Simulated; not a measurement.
## K_Pd (0) in a 56-atom cell of K2PdCl4 (P4/mmm)

Aim: the structure, spin and electronic states of K_Pd in K2PdCl4 (P4/mmm) with charge 0. The model is a cell of 56 host atoms with 1 Pd taken out and 1 K put in.

Main program and level: unnamed code; plane-wave PAW DFT, PBEsol; relaxation and single points of a defect supercell.

This is a report of a sequence of runs, with most program output left out.

### Step 1. The starting structure

The cell holds 56 atoms: 17 K, 7 Pd and 32 Cl. Cell: a = 9.890 Å, b = 9.890 Å, c = 16.353 Å, α = 90.0°, β = 90.0°, γ = 90.0°. It derives from K2PdCl4 (space group P4/mmm). Nearest the centre at fractional (0.500, 0.500, 0.500): K34 at 0.00 Å, Cl38 at 2.29 Å, Cl42 at 2.29 Å, Cl39 at 2.29 Å, Cl36 at 2.29 Å, K16 at 4.05 Å, K30 at 4.05 Å, K31 at 4.05 Å.

Coordinates:

```xyz
56
Lattice="6.9936 6.9936 0.0000 -6.9936 6.9936 0.0000 0.0000 0.0000 16.3525" Properties=species:S:1:pos:R:3 pbc="T T T"
K    -3.4968    6.9936    2.0441
K     3.4968    6.9936    2.0441
K     0.0000    3.4968    2.0441
K     0.0000   10.4904    2.0441
Pd    0.0000    0.0000    0.0000
Pd    0.0000    6.9936    0.0000
Cl   -5.3717    5.3717    0.0000
Cl    1.6219    5.3717    0.0000
Cl    1.6219    1.6219    0.0000
Cl    1.6219    8.6155    0.0000
Cl   -1.6219    5.3717    0.0000
Cl    5.3717    5.3717    0.0000
Cl   -1.6219    1.6219    0.0000
Cl   -1.6219    8.6155    0.0000
K    -3.4968    6.9936    6.1322
K     3.4968    6.9936    6.1322
K     0.0000    3.4968    6.1322
K     0.0000   10.4904    6.1322
Pd    0.0000    0.0000    4.0881
Pd    0.0000    6.9936    4.0881
Cl   -5.3717    5.3717    4.0881
Cl    1.6219    5.3717    4.0881
Cl    1.6219    1.6219    4.0881
Cl    1.6219    8.6155    4.0881
Cl   -1.6219    5.3717    4.0881
Cl    5.3717    5.3717    4.0881
Cl   -1.6219    1.6219    4.0881
Cl   -1.6219    8.6155    4.0881
K    -3.4968    6.9936   10.2203
K     3.4968    6.9936   10.2203
K     0.0000    3.4968   10.2203
K     0.0000   10.4904   10.2203
Pd    0.0000    0.0000    8.1763
K     0.0000    6.9936    8.1763
Cl   -5.3717    5.3717    8.1763
Cl    1.6219    5.3717    8.1763
Cl    1.6219    1.6219    8.1763
Cl    1.6219    8.6155    8.1763
Cl   -1.6219    5.3717    8.1763
Cl    5.3717    5.3717    8.1763
Cl   -1.6219    1.6219    8.1763
Cl   -1.6219    8.6155    8.1763
K    -3.4968    6.9936   14.3084
K     3.4968    6.9936   14.3084
K     0.0000    3.4968   14.3084
K     0.0000   10.4904   14.3084
Pd    0.0000    0.0000   12.2644
Pd    0.0000    6.9936   12.2644
Cl   -5.3717    5.3717   12.2644
Cl    1.6219    5.3717   12.2644
Cl    1.6219    1.6219   12.2644
Cl    1.6219    8.6155   12.2644
Cl   -1.6219    5.3717   12.2644
Cl    5.3717    5.3717   12.2644
Cl   -1.6219    1.6219   12.2644
Cl   -1.6219    8.6155   12.2644
```

Screening for the image-charge correction: ε∞ = (2.99, 2.99, 2.47), ε0 = (5.62, 5.62, 4.55), from a response run on this crystal (DFPT, PBEsol) at that run's own cell.

The cell's shortest repeat is 9.9 Å.

The run is spin-polarised, with the moment locked to 1 μB.

### Step 2. Relaxation, PBEsol

Each atom starts 0.05 Å or so off its site in a random direction: a symmetric start keeps its symmetry, and would miss off-centre moves and Jahn–Teller distortions. Forces are taken at one point at (¼, ¼, ¼). The electron count is odd, so at least one spin is unpaired; this run locks the moment at 1 μB.

Contents of q0_M1.relax/input.yaml:

```yaml
crystal:
  lattice:
    - [6.99361511, 6.99361511, 0.0]
    - [-6.99361511, 6.99361511, 0.0]
    - [0.0, 0.0, 4.08812543]
  atoms:
    - { symbol: K, position: [0.25, 0.75, 0.5] }
    - { symbol: K, position: [0.75, 0.25, 0.5] }
    - { symbol: K, position: [0.25, 0.25, 0.5] }
    - { symbol: K, position: [0.75, 0.75, 0.5] }
    - { symbol: Pd, position: [0.0, 0.0, 0.0] }
    - { symbol: Pd, position: [0.5, 0.5, 0.0] }
    - { symbol: Cl, position: [0.0, 0.76809166, 0.0] }
    - { symbol: Cl, position: [0.5, 0.26809166, 0.0] }
    - { symbol: Cl, position: [0.23190834, 0.0, 0.0] }
    - { symbol: Cl, position: [0.73190834, 0.5, 0.0] }
    - { symbol: Cl, position: [0.26809166, 0.5, 0.0] }
    - { symbol: Cl, position: [0.76809166, 0.0, 0.0] }
    - { symbol: Cl, position: [0.0, 0.23190834, 0.0] }
    - { symbol: Cl, position: [0.5, 0.73190834, 0.0] }
  supercell: [1, 1, 4]
  defects: [{ substitution: { at: 33, symbol: K } }]
basis:
  ecutwfc: 420
  xc_grid: 2
hamiltonian:
  xc: pbesol
kpoints:
  mp_grid: { grid: [1, 1, 1], shift: [0.25, 0.25, 0.25] }
magnetization:
  spin_polarized: true
  initial_magnetization: 1
  spin_locking: { lock_magnetization: hard }
scf:
  occupations: { method: fixed }
  max_iter: 100
output:
  forces: true
  charged_corrections: { epsilon: [2.99, 2.99, 2.47], static_epsilon: [5.62, 5.62, 4.55] }
relax:
  f_tol: 0.02
  max_steps: 80
  random_displacement: { amplitude: 0.05, seed: 6689 }
checkpoint:
  write: "../q0_M1.relax.run"
  compress: false
  write_wavefunctions: true
  write_every: 100000
```

The run is started by

```
$ dft run input.yaml --threads 4 --pin off --max-ram 7536MiB --backend cpu --events-out ev --progress --plain --runs-dir out
```

Elapsed: 8.2 min, on 4 threads of Arm Neoverse V2, shared host; peak memory 4.3 GiB.

The program's message: “Error: did not converge after 100 iterations: dr2 = 3.38e-2 (threshold 1.00e-4), under the density mixer `msr1`, which `scf.mixing.algorithm: auto` chose by the deck's other keys (type `scf.mixing.alg …”

### Step 3. Relaxation

Random displacements of about 0.05 Å break the site symmetry at the start, so that the relaxation can reach a distorted minimum if there is one. Forces are taken at one point at (¼, ¼, ¼). The electron count is odd, so at least one spin is unpaired; this run locks the moment at 1 μB.

The mend: a small smearing, so that levels that cross can share an electron.

q0_M1.relax_smeared/input.yaml, as its differences from q0_M1.relax/input.yaml of step 2:

```diff
@@ -34,3 +34,3 @@
 scf:
-  occupations: { method: fixed }
+  occupations: { method: fermi_dirac, width: 0.01 }
   max_iter: 100
@@ -44,3 +44,3 @@
 checkpoint:
-  write: "../q0_M1.relax.run"
+  write: "../q0_M1.relax_smeared.run"
   compress: false
```

Run time: 17 min. Hardware: 4 threads; peak memory 4.9 GiB.

The steps of the relaxation:

| step | energy less that of the first step (eV) | largest force component (eV/Å) |
| --- | --- | --- |
| 1 | 0.0000 | 3.4708 |
| 2 | -2.5667 | 1.6865 |
| 3 | -3.7112 | 0.6579 |
| 4 | -4.0708 | 0.0701 |
| 5 | -4.0819 | 0.0625 |
| 6 | -4.0870 | 0.0778 |
| 7 | -4.1061 | 0.0822 |
| 8 | -4.1248 | 0.0524 |
| 9 | -4.1363 | 0.0495 |
| 10 | -4.1410 | 0.0100 |
| 11 | -4.1410 | 0.0100 |

The atoms that moved most (Å, from the sites as typed, ahead of the random displacement, the mean shift of all atoms taken out):

| atom | dx | dy | dz | length |
| --- | --- | --- | --- | --- |
| K34 | 0.001 | 0.000 | 0.858 | 0.858 |
| Cl38 | 0.335 | 0.334 | 0.045 | 0.475 |
| Cl42 | -0.334 | 0.334 | 0.045 | 0.474 |
| Cl36 | 0.335 | -0.333 | 0.041 | 0.474 |
| Cl39 | -0.335 | -0.332 | 0.042 | 0.474 |
| K18 | 0.001 | -0.151 | 0.089 | 0.176 |
| K17 | -0.001 | 0.150 | 0.091 | 0.175 |
| K15 | 0.147 | 0.003 | 0.088 | 0.171 |

The largest force component ends at 0.0100 eV/Å, within the tolerance of 0.02 eV/Å. The energy fell by 4.14 eV, counted from the randomly displaced start.

Neighbours of K34 at the end:

| atom | distance (Å) |
| --- | --- |
| Cl36 | 2.883 |
| Cl38 | 2.883 |
| Cl39 | 2.883 |
| Cl42 | 2.884 |
| Pd48 | 3.292 |
| K31 | 3.723 |
| K32 | 3.725 |
| K30 | 3.728 |
| K29 | 3.729 |

### Step 4. Single point on the relaxed structure

The relaxed structure is kept and the sampling changed to a 2×2×2 shifted mesh. This run also reports how far each state near the gap is spread, and the spin density at the nuclei.

The sampling is now a 2×2×2 shifted mesh.

Contents of q0_M1.point/input.yaml:

```yaml
crystal:
  checkpoint: "../q0_M1.relax_smeared.run"
  host: checkpoint
basis:
  ecutwfc: 420
  xc_grid: 2
hamiltonian:
  xc: pbesol
kpoints:
  mp_grid: { grid: [2, 2, 2], shift: [0.5, 0.5, 0.5] }
magnetization:
  spin_polarized: true
  initial_magnetization: 1
  spin_locking: { lock_magnetization: hard }
scf:
  occupations: { method: fermi_dirac, width: 0.01 }
  max_iter: 100
output:
  forces: true
  eigenvalues: true
  charged_corrections:
    epsilon: [2.99, 2.99, 2.47]
    static_epsilon: [5.62, 5.62, 4.55]
    defect_position: [0.5, 0.5, 0.5]
  eigenstates: { localisation: true }
  populations: true
  efg: {}
  band_densities: [{ bands: [v1, v1] }, { bands: [c1, c1] }]
  write_density: true
  write_potential: true
  volumetric_format: npy
  elf: true
checkpoint:
  read: "../q0_M1.relax_smeared.run"
  write: "../q0_M1.point.run"
  compress: false
  write_wavefunctions: false
  write_every: 100000
```

It took 9.2 min on 4 threads; peak memory 6 GiB; 36 min of CPU time.

Under PBEsol at a 2×2×2 shifted mesh the largest force component on this structure is 0.02 eV/Å.

States next to the filling edge at the first k-point, on the run's own zero (eigenstates.tsv). The participation number counts the atoms that a state is spread over, of 56; bands count from 0.

| spin | band | energy (eV) | occupation | participation | largest share on | share |
| --- | --- | --- | --- | --- | --- | --- |
| down | 246 | 2.444 | 1.00 | 11.3 | Pd6 | 0.19 |
| down | 247 | 2.447 | 1.00 | 9.8 | Cl36 | 0.15 |
| down | 248 | 2.459 | 0.99 | 14.0 | Pd20 | 0.15 |
| down | 249 | 2.499 | 0.79 | 10.4 | Pd33 | 0.23 |
| down | 250 | 2.502 | 0.73 | 10.7 | Pd33 | 0.22 |
| down | 251 | 2.513 | 0.48 | 16.0 | Pd33 | 0.18 |
| down | 252 | 4.317 | 0.00 | 11.1 | Pd5 | 0.20 |
| down | 253 | 4.381 | 0.00 | 10.6 | Pd48 | 0.19 |
| down | 254 | 4.430 | 0.00 | 8.9 | Pd20 | 0.20 |
| down | 255 | 4.702 | 0.00 | 9.4 | Pd6 | 0.22 |
| down | 256 | 4.739 | 0.00 | 9.3 | Pd47 | 0.20 |
| up | 246 | 2.392 | 1.00 | 17.7 | Pd33 | 0.11 |
| up | 247 | 2.400 | 1.00 | 6.0 | Cl36 | 0.21 |
| up | 248 | 2.411 | 1.00 | 17.0 | Pd33 | 0.12 |
| up | 249 | 2.431 | 1.00 | 9.8 | Pd33 | 0.18 |
| up | 250 | 2.443 | 1.00 | 12.3 | Pd20 | 0.18 |
| up | 251 | 2.461 | 1.00 | 18.0 | Pd6 | 0.13 |
| up | 252 | 4.309 | 0.00 | 11.3 | Pd5 | 0.19 |
| up | 253 | 4.372 | 0.00 | 11.0 | Pd48 | 0.18 |
| up | 254 | 4.410 | 0.00 | 9.9 | Pd19 | 0.20 |
| up | 255 | 4.693 | 0.00 | 9.6 | Pd6 | 0.21 |
| up | 256 | 4.730 | 0.00 | 9.5 | Pd47 | 0.19 |

Valence electrons by atom (Löwdin), nearest atoms first, with the excess over far atoms of the same element, which can also hold differences between inequivalent host sites (the log counts sites from 0):

| atom | distance from the centre (Å) | electrons | excess |
| --- | --- | --- | --- |
| K34 | 0.85 | 8.282 | -0.003 |
| Cl36 | 2.76 | 7.677 | 0.167 |
| Cl38 | 2.76 | 7.677 | 0.167 |
| Cl39 | 2.77 | 7.677 | 0.167 |
| Cl42 | 2.77 | 7.677 | 0.167 |
| K16 | 3.88 | 8.271 | -0.013 |
| K17 | 3.88 | 8.271 | -0.013 |
| K18 | 3.88 | 8.271 | -0.013 |

The largest moments in the atoms' spheres: Pd33 0.19, Pd19 0.09, Cl38 0.04, Cl42 0.04, Cl39 0.04, Cl36 0.04 μB.

Isotropic hyperfine couplings from the contact spin densities (Fermi contact term with core polarisation, no dipolar part), the largest:

| atom | isotope | distance from the centre (Å) | contact spin density (e/Å³) | A (MHz) |
| --- | --- | --- | --- | --- |
| Pd19 | 105Pd | 8.08 | -0.107 | 3.2 |
| Pd33 | 105Pd | 6.99 | -0.0848 | 2.6 |
| Pd20 | 105Pd | 4.21 | -0.0585 | 1.8 |
| Cl41 | 35Cl | 5.61 | 0.0228 | 1.5 |
| Cl37 | 35Cl | 5.62 | 0.0227 | 1.5 |
| Cl40 | 35Cl | 5.61 | 0.0227 | 1.5 |
| Cl35 | 35Cl | 5.62 | 0.0226 | 1.5 |
| Pd6 | 105Pd | 8.16 | -0.0422 | 1.3 |
| Cl38 | 35Cl | 2.76 | 0.0149 | 1.0 |
| Cl36 | 35Cl | 2.76 | 0.0149 | 1.0 |

Spin density in the ac plane at fractional y = 0.500, through the centre, with atoms of Pd and Cl and K within 0.45 Å of it.

Ten even steps from '_' (-0.01 × 1e-2 e/Å³) to '@' (1.85 × 1e-2 e/Å³), each cell a mean:
```
______________....______--**++++..______....____________
________________________________________________________
________________________________________________________
________________________________________________________
________________________________________________________
________________________..====--________________________
______________..________..--::::________..______________
________________________________________________________
________________________________________________________
________________________________________________________
________..____....____________________......__..________
______::##++..####::________________..==%%==::%%==..____
______::++++..----..__________________::==::::**--..____
________________________________________________________
________________________________________________________
________________________________________________________
______________..________________________..______________
______________....______==@@@@##::______....____________
____________......______==@@@@##..______....____________
______________..______________..________________________
________________________________________________________
________________________________________________________
______________________________..________________________
______________..________::####++..______________________
```
Columns run along a (9.9 Å), rows up along c (16.4 Å). Atoms in or near the plane, at fractional coordinates: Pd at (0.50, 0.00), Cl at (0.73, 0.00), Cl at (0.27, 0.00), Pd at (0.50, 0.24), Cl at (0.73, 0.24), Cl at (0.27, 0.24), K at (0.50, 0.55), Cl at (0.78, 0.50), Cl at (0.22, 0.50), Pd at (0.50, 0.75), Cl at (0.73, 0.75), Cl at (0.27, 0.75).

Electrostatic potential energy in the ac plane at fractional y = 0.500, through the centre, with atoms of Pd and Cl and K within 0.45 Å of it. With pseudopotentials it is smooth inside the atoms' cores, unlike the true potential.

Ten even steps from '_' (-50 eV) to '@' (10 eV), each cell a mean:
```
@@@@@@@@@@##--..::++%%##==....::++%%##--..::++%%@@@@@@@@
@@@@@@@@@@@@@@%%%%@@@@@@%%%%##%%@@@@@@@@%%%%@@@@@@@@@@@@
@@@@@@@@@@@@@@@@@@@@@@@@@@@@@@@@@@@@@@@@@@@@@@@@@@@@@@@@
@@@@@@@@@@@@@@@@@@@@@@@@@@@@@@@@@@@@@@@@@@@@@@@@@@@@@@@@
@@@@@@@@@@@@%%####%%@@@@##**++**%%@@@@%%####%%@@@@@@@@@@
@@@@@@@@@@**::____--##**::______==%%**..____==%%@@@@@@@@
@@@@@@@@@@##--..::++%%##==::..--**%%##--..::++%%@@@@@@@@
@@@@@@@@@@@@@@%%%%@@@@@@@@%%%%%%@@@@@@@@%%@@@@@@@@@@@@@@
@@@@@@@@@@@@@@@@@@@@@@@@@@@@@@@@@@@@@@@@@@@@@@@@@@@@@@@@
@@@@@@@@@@@@@@@@@@@@@@%%##++++**%%@@@@@@@@@@@@@@@@@@@@@@
@@@@@@@@@@######@@@@@@##==..__::**%%@@@@%%####%%@@@@@@@@
@@@@@@@@++..__..++@@@@%%**==--++##@@@@%%--____::##@@@@@@
@@@@@@@@**--::--##@@@@@@@@@@%%@@@@@@@@%%++::::==%%@@@@@@
@@@@@@@@@@@@@@@@@@@@@@@@@@@@@@@@@@@@@@@@@@@@@@@@@@@@@@@@
@@@@@@@@@@@@@@@@@@@@@@@@@@@@@@@@@@@@@@@@@@@@@@@@@@@@@@@@
@@@@@@@@@@@@@@@@@@@@@@@@@@@@@@@@@@@@@@@@@@@@@@@@@@@@@@@@
@@@@@@@@@@@@%%%%%%@@@@@@%%####%%@@@@@@%%%%%%@@@@@@@@@@@@
@@@@@@@@@@##::__..==%%##--____..++%%**::__..==%%@@@@@@@@
@@@@@@@@@@##--....==%%##--____..++%%**::....==%%@@@@@@@@
@@@@@@@@@@@@%%%%%%@@@@@@%%####%%%%@@@@%%%%%%@@@@@@@@@@@@
@@@@@@@@@@@@@@@@@@@@@@@@@@@@@@@@@@@@@@@@@@@@@@@@@@@@@@@@
@@@@@@@@@@@@@@@@@@@@@@@@@@@@@@@@@@@@@@@@@@@@@@@@@@@@@@@@
@@@@@@@@@@@@%%####%%@@@@%%****##%%@@@@%%####%%@@@@@@@@@@
@@@@@@@@@@**::____==####--____..++%%**::__..==%%@@@@@@@@
```
Columns run along a (9.9 Å; values clipped at the 3rd and 97th percentile), rows up along c (16.4 Å). Atoms in or near the plane, at fractional coordinates: Pd at (0.50, 0.00), Cl at (0.73, 0.00), Cl at (0.27, 0.00), Pd at (0.50, 0.24), Cl at (0.73, 0.24), Cl at (0.27, 0.24), K at (0.50, 0.55), Cl at (0.78, 0.50), Cl at (0.22, 0.50), Pd at (0.50, 0.75), Cl at (0.73, 0.75), Cl at (0.27, 0.75).

Valence density in the ac plane at fractional y = 0.500, through the centre, with atoms of Pd and Cl and K within 0.45 Å of it. It is the smooth field of the valence electrons, not physical close to the nuclei.

Ten steps, logarithmic in the rise over the least value, from '0' (0 e/Å³) to '9' (12 e/Å³), each cell a mean:
```
0000245555336898534555531000
0000012332112343212233210000
0000000000000000000000000000
0000000100000111000010000000
0000123443224565322344310000
0000245455447998634545531000
0000245555336897534555531000
0000012332112332111233210000
0000000000000111000000000000
0000011100013554210001100000
0001344431136777521234432100
0013554553124665312455454200
0012455542100111001355553200
0001123211000000000123321000
0000000000000000000000000000
0000000000000000000000000000
0000023332112443212333210000
0000245555447998534555531000
0000245555447998534555531000
0000023332113443212333210000
0000000000000000000000000000
0000000000000010000000000000
0000123443223554222344310000
0000245455447998534545531000
```
Columns run along a (9.9 Å), rows up along c (16.4 Å). Atoms in or near the plane, at fractional coordinates: Pd at (0.50, 0.00), Cl at (0.73, 0.00), Cl at (0.27, 0.00), Pd at (0.50, 0.24), Cl at (0.73, 0.24), Cl at (0.27, 0.24), K at (0.50, 0.55), Cl at (0.78, 0.50), Cl at (0.22, 0.50), Pd at (0.50, 0.75), Cl at (0.73, 0.75), Cl at (0.27, 0.75).

From the caveats of place-levels on the PBEsol run of this state at a 2×2×2 shifted mesh, each cut to its opening words:

- charge 0 (1 μB): its alignment with the host at atomic sites is doubtful: the mean over the far sites moves by +0.0546 eV from their farther parts to their nearer, more than [...]

### Step 5. What came out

| Quantity | Value |
| --- | --- |
| charge | 0 |
| total moment | 1.00 μB, locked in the input |
| energy gained in the first finished relaxation of this state as set up | 4.14 eV, from the randomly displaced start |
| largest displacement from the ideal sites | 0.86 Å |
| neighbours of K34 | Cl 2.88, Cl 2.88, Cl 2.88, Cl 2.88, Pd 3.29, K 3.72, K 3.72, K 3.73, K 3.73 Å |
| move of K34 off its site | 0.86 Å |
| states at the filling edge | filled in part |
| largest moment in an atom's sphere | 0.19 μB on Pd33 |

At charge 0 the cell relaxes by 4.14 eV from its start (a figure that depends in part on that start) in its first finished relaxation; after the last one (PBEsol) atoms stand up to 0.86 Å from the ideal sites. place-levels (PBEsol) holds charge 0 at 1 μB, and puts (0/−1) at 0.11 eV above the valence top, with a gap of 1.53 eV. The energy fell by 4.141 eV from the randomly displaced start; against the sites as typed, K34 ends farthest off, by 0.86 Å, once the mean shift is taken out. K34 ends 0.85 Å from where it was put, so the defect's name tells the start alone. Under PBEsol at a 2×2×2 shifted mesh, some levels at the filling edge are filled in part, under a smearing of 0.01 eV. Fixed occupations did not converge here, and a width of 0.01 eV did. Keep in mind: PBEsol makes the gap too small and tends to spread out bound carriers; spin–orbit coupling, which can matter with heavy atoms, is left out.

[Logs are printed without paths, hosts, clocks, repeated set-up lines and the standing remarks that a program may print on its own settings, such as how far it seeks lower states.]

[Hosts, paths, dates, database ids (printed as entryN), source tags and the programs' standing remarks are cut or masked in the printed files.]

[A defect's name tells the site on which it was built; relaxed atoms can leave that site.]

[For some hosts the program warned that the k-mesh of the response run may be too coarse for force constants and the static dielectric constant; such warnings are not shown here.]
